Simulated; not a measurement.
# Cu_Mg in MgF2 (P4_2/mnm), charge −1, part 2 of 2

Wanted: the geometry of Cu_Mg at charge −1 in MgF2 (P4_2/mnm), and the states that it brings. We take a cell of 72 host atoms with 1 Mg taken out and 1 Cu put in.

Plane-wave PAW DFT, PBEsol; relaxation and single points of a defect supercell at fixed charge in a uniform background.

So far: The starting structure; Relaxation, PBEsol.

### 3. Single point on the relaxed structure

Level of this step: plane-wave PAW DFT, PBEsol; single point of a charged defect supercell on the structure relaxed with PBEsol; PAW set soft_1.

Defect states can disperse in a cell of this size, so the energy is taken again at a 2×2×2 shifted mesh, on the relaxed structure. This run also reports how far each state near the gap is spread.

The sampling is now a 2×2×2 shifted mesh.

qm1.point/input.yaml

```yaml
crystal:
  checkpoint: "../qm1.relax.run"
  host: checkpoint
total_charge: -1
basis:
  ecutwfc: 420
  xc_grid: 2
hamiltonian:
  xc: pbesol
  pseudopotentials: { kind: paw, paw: { folder: soft_1 }, xc_functional: pbe }
kpoints:
  mp_grid: { grid: [2, 2, 2], shift: [0.5, 0.5, 0.5] }
scf:
  occupations: { method: fermi_dirac, width: 0.01 }
  max_iter: 80
output:
  forces: true
  eigenvalues: true
  charged_corrections:
    epsilon: [2.03, 2.03, 2.06]
    static_epsilon: [5.73, 5.73, 4.84]
    defect_position: [0.5, 0.5, 0.666667]
  eigenstates: { localisation: true }
  populations: true
  band_densities: [{ bands: [v1, v1] }, { bands: [c1, c1] }]
  write_density: true
  write_potential: true
  volumetric_format: npy
checkpoint:
  read: "../qm1.relax.run"
  write: "../qm1.point.run"
  compress: false
  write_wavefunctions: false
  write_every: 100000
```

The run is started by

```bash
$ dft run input.yaml --threads 4 --pin off --max-ram 15073MiB --backend cpu --events-out ev --progress --plain --runs-dir out
```

Numbers of over 12 decimals in the logs are rounded to 6 here.

Output:

```text
[...]
crystal.checkpoint: the structure is that of <dir>, a `relax` run, at its step 5: its result, under pbesol at a charge of -1 e; 72 atoms read, 0 with a starting moment; crystal.structure_sha256 for this input is
[...]
Crystal: 72 atoms, lattice volume = 791.292 Å³
Basis set: ecut = 420 eV, 15483 PW (Γ), exchange–correlation on 128×128×128 points (8 copies of the dense FFT grid, shifted against one another)
Bands: 365, of which v1, the nominal top of the filled ones, is band 293 counted from 1 (292 counted from 0)
Symmetry: 1 space group operations
[...]
k-points: 4 of 8 (time reversal used)
[...]
Stability of the state it starts from, as read at its close in the unpolarized treatment: not read negative (Ritz values of 1 − χ₀K, real part plus size of imaginary part, from 1.0 to 1.4, by its mixing steps under no symmetry)
[...]
iter 1 solved again at ethr=2.53e-8 eV; its pass at ethr=3.10e-3 eV (dr2=1.48e-4 eV) is discarded
[...]
SCF iter   4: F=-89094.646524 eV  HF=-89094.646524 eV  |F-HF|=7.14e-9  |Δ(HF+E_count)|=   6.76e-8  Δρ=2.17e-6  dr2=3.40e-8  ethr=1.71e-11  ⟨swp⟩=8.0  Hψ=9859  notcnv=0
SCF 1 converged in 4 iterations: F = -89094.646524 eV  dr2 = 3.40e-8
[...]
SCF converged after 4 iterations
Free energy (F): -89094.646524 eV
[...]
Internal energy: -89094.646524 eV  (E = F + TS)
E sigma→0 (E₀):  -89094.646524 eV
Fermi energy:    8.903902 eV
[...]
--- Forces (eV/Å), atoms counted from 1 ---
  atom   1  Mg    -0.00887588    -0.00928063     0.00023576
  atom   2  Mg     0.00357211    -0.00173134     0.01439361
  [... 12 atoms left out ...]
  atom  15  F      0.00663152     0.00531988     0.00148253
  [... 12 atoms left out ...]
  atom  28  F      0.00441806    -0.00276051    -0.00015953
  [... 4 atoms left out ...]
  atom  33  F     -0.00165260    -0.00358919    -0.00029528
  atom  34  F      0.00588646    -0.00136193     0.00010548
  [... 13 atoms left out ...]
  atom  48  F     -0.00470109     0.00233699    -0.00129964
  [... 5 atoms left out ...]
  atom  54  F     -0.00348224     0.00400194     0.00112115
  [... 1 atom left out ...]
  atom  56  Mg    -0.00368973     0.00044475    -0.01413774
  [... 5 atoms left out ...]
  atom  62  Mg    -0.00409406     0.00089022     0.01169311
  [... 5 atoms left out ...]
  atom  68  Cu     0.00062422     0.00114058    -0.00089053
  [... 2 atoms left out ...]
  atom  71  F     -0.00654998    -0.00493433     0.00128453
  [... 1 atom left out ...]
  max |Σ_I F_I| component: 7.92e-6 eV/Å
[...]
F Makov-Payne    = n/a  (the rows are of the electrons' constant alone; dft place-levels tells what screens the charge)
[...]
--- Band table (eV) ---
[...]
[... further k-points left out ...]
--- Löwdin populations: 72 sites ---
  site symbol       q [e]
     0     Mg      8.3465
     1     Mg      8.3464
  [... 12 atoms left out ...]
    14      F      7.7462
  [... 12 atoms left out ...]
    27      F      7.7644
  [... 4 atoms left out ...]
    32      F      7.7772
    33      F      7.7644
  [... 13 atoms left out ...]
    47      F      7.7645
  [... 5 atoms left out ...]
    53      F      7.7645
  [... 1 atom left out ...]
    55     Mg      8.3466
  [... 5 atoms left out ...]
    61     Mg      8.3466
  [... 5 atoms left out ...]
    67     Cu     18.3107
  [... 2 atoms left out ...]
    70      F      7.7463
  [... 1 atom left out ...]
  spilling = 0.004278 (of n_electrons = 586.000000)
--- Band densities, each state counted as filled ---
  window                                       electrons  max residual (eV)  cut levels
  bands: [v1, v1]                               2.000000             2.1e-9           0
  bands: [c1, c1]                               2.000000             2.7e-5           0
```

The job ended after 93 s (4 threads of Arm Neoverse V1, shared host; peak memory 5 GiB; 6.1 min of CPU time).

Reading the cycles: dr2 is the Hartree energy of the density residual (eV), the measure of convergence; HF is the Harris–Foulkes estimate of the energy, which meets the free energy F at convergence.

Under PBEsol at a 2×2×2 shifted mesh the largest force component on this structure is 0.01 eV/Å.

States next to the filling edge at the first k-point, on the run's own zero (eigenstates.tsv). The participation number counts the atoms that a state is spread over, of 72; bands count from 0.

```csv
spin,band,energy (eV),occupation,participation,largest share on,share
both,287,2.338,2.00,11.2,F28,0.14
both,288,7.360,2.00,1.1,Cu68,0.95
both,289,7.480,2.00,1.1,Cu68,0.94
both,290,7.490,2.00,1.1,Cu68,0.94
both,291,7.926,2.00,1.2,Cu68,0.91
both,292,8.158,2.00,1.3,Cu68,0.89
both,293,9.654,0.00,64.2,Cu68,0.05
both,294,10.732,0.00,31.7,Cu68,0.12
both,295,10.940,0.00,55.8,F51,0.03
both,296,11.033,0.00,60.4,F65,0.03
both,297,11.737,0.00,38.2,Cu68,0.10
```

Under PBEsol at the first k-point of a 2×2×2 shifted mesh, the highest filled state is spread over 1 of 72 atoms, and the lowest empty one, 1.50 eV above it, is spread over 64 of 72 atoms.

Löwdin populations of the atoms near the centre, and their excess over far atoms of the same element, which can also hold differences between inequivalent host sites (the log counts sites from 0):

```csv
atom,distance from the centre (Å),electrons,excess
Cu68,0.00,18.311,-
F71,2.07,7.746,-0.032
F15,2.07,7.746,-0.032
F54,2.22,7.764,-0.014
F48,2.22,7.764,-0.014
F34,2.22,7.764,-0.014
F28,2.23,7.764,-0.014
Mg56,3.06,8.347,0.000
```

Smooth density of the highest filled band in the ab plane at fractional z = 0.667, through the centre, with atoms of Mg and F and Cu within 0.45 Å of it.

Values in Å⁻³, 13 rows by 16 columns, each cell a mean:
```
0.0 0.0 0.0 0.0 0.0 0.0 0.0 0.0 0.0 0.0 0.0 0.0 0.0 0.0 0.0 0.0
0.0 0.0 0.0 0.0 0.0 0.0 0.0 0.0 0.0 0.0 0.0 0.0 0.0 0.0 0.0 0.0
0.0 0.0 0.0 0.0 0.0 0.0 0.0 0.0 0.0 0.0 0.0 0.0 0.0 0.0 0.0 0.0
0.0 0.0 0.0 0.0 0.0 0.0 0.0 0.0 0.0 0.0 0.0 0.0 0.0 0.0 0.0 0.0
0.0 0.0 0.0 0.0 0.0 0.0 0.0 0.0 0.0 0.0 0.1 0.0 0.0 0.0 0.0 0.0
0.0 0.0 0.0 0.0 0.0 0.0 0.0 0.2 1.0 0.2 0.0 0.0 0.0 0.0 0.0 0.0
0.0 0.0 0.0 0.0 0.0 0.0 0.1 2.0 2.9 0.1 0.0 0.0 0.0 0.0 0.0 0.0
0.0 0.0 0.0 0.0 0.0 0.0 0.0 0.3 0.1 0.0 0.0 0.0 0.0 0.0 0.0 0.0
0.0 0.0 0.0 0.0 0.0 0.1 0.0 0.0 0.0 0.0 0.0 0.0 0.0 0.0 0.0 0.0
0.0 0.0 0.0 0.0 0.0 0.0 0.0 0.0 0.0 0.0 0.0 0.0 0.0 0.0 0.0 0.0
0.0 0.0 0.0 0.0 0.0 0.0 0.0 0.0 0.0 0.0 0.0 0.0 0.0 0.0 0.0 0.0
0.0 0.0 0.0 0.0 0.0 0.0 0.0 0.0 0.0 0.0 0.0 0.0 0.0 0.0 0.0 0.0
0.0 0.0 0.0 0.0 0.0 0.0 0.0 0.0 0.0 0.0 0.0 0.0 0.0 0.0 0.0 0.0
```
Columns run along a (9.3 Å), rows up along b (9.3 Å). Atoms in or near the plane, at fractional coordinates: Mg at (0.00, 0.00), F at (0.34, 0.34), F at (0.15, 0.15), Mg at (0.00, 0.50), F at (0.35, 0.85), F at (0.15, 0.65), Mg at (0.50, 0.00), F at (0.85, 0.35), F at (0.65, 0.15), Cu at (0.50, 0.50), F at (0.85, 0.85), F at (0.66, 0.66).

Smooth density of the lowest empty band in the ab plane at fractional z = 0.667, through the centre, with atoms of Mg and F and Cu within 0.45 Å of it.

Values in units of 1e-2 Å⁻³, 13 rows by 16 columns, each cell a mean:
```
0.2 0.3 0.4 0.3 0.2 0.1 0.2 0.2 0.3 0.4 0.4 0.3 0.2 0.1 0.2 0.2
0.4 0.4 0.3 0.3 0.1 1.5 0.6 0.2 0.4 0.4 0.4 0.3 0.1 1.5 0.6 0.2
0.3 0.3 0.3 0.3 0.1 0.7 0.3 0.2 0.3 0.3 0.3 0.3 0.1 0.8 0.3 0.2
0.2 0.1 0.4 0.1 0.2 0.3 0.3 0.4 0.3 0.1 0.4 0.2 0.3 0.3 0.2 0.3
0.3 0.2 1.9 0.4 0.2 0.5 0.6 0.7 0.6 0.5 3.9 0.5 0.2 0.4 0.4 0.4
0.2 0.1 0.1 0.1 0.3 0.6 0.8 0.6 1.6 0.9 0.3 0.1 0.3 0.4 0.4 0.3
0.3 0.3 0.4 0.3 0.3 0.5 1.0 2.8 4.5 0.8 0.7 0.4 0.3 0.3 0.3 0.2
0.3 0.4 0.4 0.3 0.1 0.8 0.5 1.1 0.7 0.7 0.6 0.4 0.1 0.4 0.2 0.2
0.4 0.4 0.4 0.3 0.2 2.7 1.5 0.3 0.6 0.5 0.5 0.3 0.1 1.7 0.7 0.1
0.3 0.2 0.2 0.2 0.3 0.2 0.1 0.3 0.3 0.3 0.2 0.2 0.2 0.1 0.1 0.2
0.2 0.2 1.6 0.4 0.2 0.4 0.4 0.4 0.3 0.2 1.4 0.4 0.2 0.3 0.3 0.3
0.3 0.1 0.9 0.2 0.2 0.4 0.4 0.4 0.3 0.1 0.9 0.3 0.2 0.3 0.4 0.4
0.2 0.2 0.2 0.2 0.3 0.4 0.4 0.3 0.3 0.2 0.2 0.2 0.3 0.3 0.4 0.2
```
Columns run along a (9.3 Å), rows up along b (9.3 Å). Atoms in or near the plane, at fractional coordinates: Mg at (0.00, 0.00), F at (0.34, 0.34), F at (0.15, 0.15), Mg at (0.00, 0.50), F at (0.35, 0.85), F at (0.15, 0.65), Mg at (0.50, 0.00), F at (0.85, 0.35), F at (0.65, 0.15), Cu at (0.50, 0.50), F at (0.85, 0.85), F at (0.66, 0.66).

Electrostatic potential energy in the ab plane at fractional z = 0.667, through the centre, with atoms of Mg and F and Cu within 0.45 Å of it. With pseudopotentials it is smooth inside the atoms' cores, unlike the true potential.

Ten even steps from '_' (-51 eV) to '@' (11 eV), each cell a mean:
```
__::##%%@@@@@@@@@@@@%%==____..##@@@@@@@@@@@@@@%%++__
==**%%@@@@@@@@@@%%##%%##++==**%%@@@@@@@@@@%%##%%%%++
%%%%@@@@@@@@@@##--::==%%%%%%%%@@@@@@@@@@%%--::==%%%%
@@@@@@@@@@@@@@**::..--%%@@@@@@@@@@@@@@@@##::..--%%@@
@@@@@@@@@@@@@@%%====**@@@@@@@@@@@@@@@@@@%%==--**@@@@
@@@@@@@@@@@@@@@@@@@@@@@@@@@@@@@@@@@@@@@@@@@@%%@@@@@@
@@@@@@****%%@@@@@@@@@@@@@@@@@@@@**++##@@@@@@@@@@@@@@
@@@@**::::==@@@@@@@@@@@@@@@@@@##--..--%%@@@@@@@@@@@@
@@@@**::::==@@@@@@@@@@@@@@@@@@##--::==%%@@@@@@@@@@@@
##%%%%**++%%@@@@@@@@@@%%####%%@@##**##@@@@@@@@@@%%##
..==##@@@@@@@@@@@@@@@@**::..--##@@@@@@@@@@@@@@%%**::
__..**%%@@@@@@@@@@@@%%--____..**@@@@@@@@@@@@@@%%==__
__::##%%@@@@@@@@@@@@%%==____::##@@@@@@@@@@@@@@%%++__
==**%%@@@@@@@@@@@@%%@@##++==**%%@@@@@@@@@@%%%%%%##++
%%%%@@@@@@@@@@##==--**@@@@%%@@@@@@@@@@@@%%==--==%%%%
@@@@@@@@@@@@@@**::..==@@@@@@@@@@@@@@@@@@##::..--%%@@
@@@@@@@@@@@@@@##----**@@@@@@@@@@@@@@@@@@%%==--++@@@@
@@@@@@@@@@@@@@@@%%%%@@@@@@@@@@@@@@@@@@@@@@%%%%@@@@@@
@@@@@@##**%%@@@@@@@@@@@@@@@@@@@@##**%%@@@@@@@@@@@@@@
@@@@**::::==@@@@@@@@@@@@@@@@@@##--::==%%@@@@@@@@@@@@
@@@@**::..==@@@@@@@@@@@@@@@@@@**::..--%%@@@@@@@@@@@@
##%%%%++==##@@@@@@@@@@%%####%%%%++==##@@@@@@@@@@%%##
..==##@@@@@@@@@@@@@@%%**::..==%%@@@@@@@@@@@@@@%%**::
__..**%%@@@@@@@@@@@@%%--______**%%@@@@@@@@@@@@%%==__
```
Columns run along a (9.3 Å; values clipped at the 3rd and 97th percentile), rows up along b (9.3 Å). Atoms in or near the plane, at fractional coordinates: Mg at (0.00, 0.00), F at (0.34, 0.34), F at (0.15, 0.15), Mg at (0.00, 0.50), F at (0.35, 0.85), F at (0.15, 0.65), Mg at (0.50, 0.00), F at (0.85, 0.35), F at (0.65, 0.15), Cu at (0.50, 0.50), F at (0.85, 0.85), F at (0.66, 0.66).

### 4. Results

| Quantity | Value |
| --- | --- |
| charge | −1 |
| total moment | none, the run has no spin polarisation |
| energy gained in the first finished relaxation of this state as set up | 1.98 eV, from the randomly displaced start |
| largest displacement from the ideal sites | 0.23 Å |
| neighbours of Cu68 | F 2.07, F 2.07, F 2.22, F 2.22, F 2.22, F 2.23 Å |
| correction by place-levels, image charge and alignment (PBEsol) | 0.35 eV |
| move of Cu68 off its site | 0.00 Å |
| highest filled state at the first k-point | spread over 1 of 72 atoms |
| lowest empty state at the first k-point | 1.50 eV above it, spread over 64 of 72 atoms |

In words: At charge −1 the cell relaxes by 1.98 eV from its start (a figure that depends in part on that start) in its first finished relaxation; after the last one (PBEsol) atoms stand up to 0.23 Å from the ideal sites; at the first k-point the highest filled state is spread over 1 of 72 atoms and the lowest empty one lies 1.50 eV above it. place-levels (PBEsol) holds charge −1 at 0 μB, and puts (0/−1) at 4.50 eV above the valence top, with a gap of 6.89 eV. The energy fell by 1.981 eV from the randomly displaced start; against the sites as typed, F34 ends farthest off, by 0.23 Å. Against a neutral run at the same places, place-levels reads the difference in charge as narrow (0.91 Å where it is widest against the cell, wide from 1.59 Å); the carrier so read can be that of either run. What this leaves open: PBEsol makes the gap too small and tends to spread out bound carriers.

[Logs are printed without paths, hosts, clocks, repeated set-up lines and the standing remarks that a program may print on its own settings, such as how far it seeks lower states.]

[Hosts, paths, dates, database ids (printed as entryN), source tags and the programs' standing remarks are cut or masked in the printed files.]

[A defect's name tells the site on which it was built; relaxed atoms can leave that site.]

[For some hosts the program warned that the k-mesh of the response run may be too coarse for force constants and the static dielectric constant; such warnings are not shown here.]
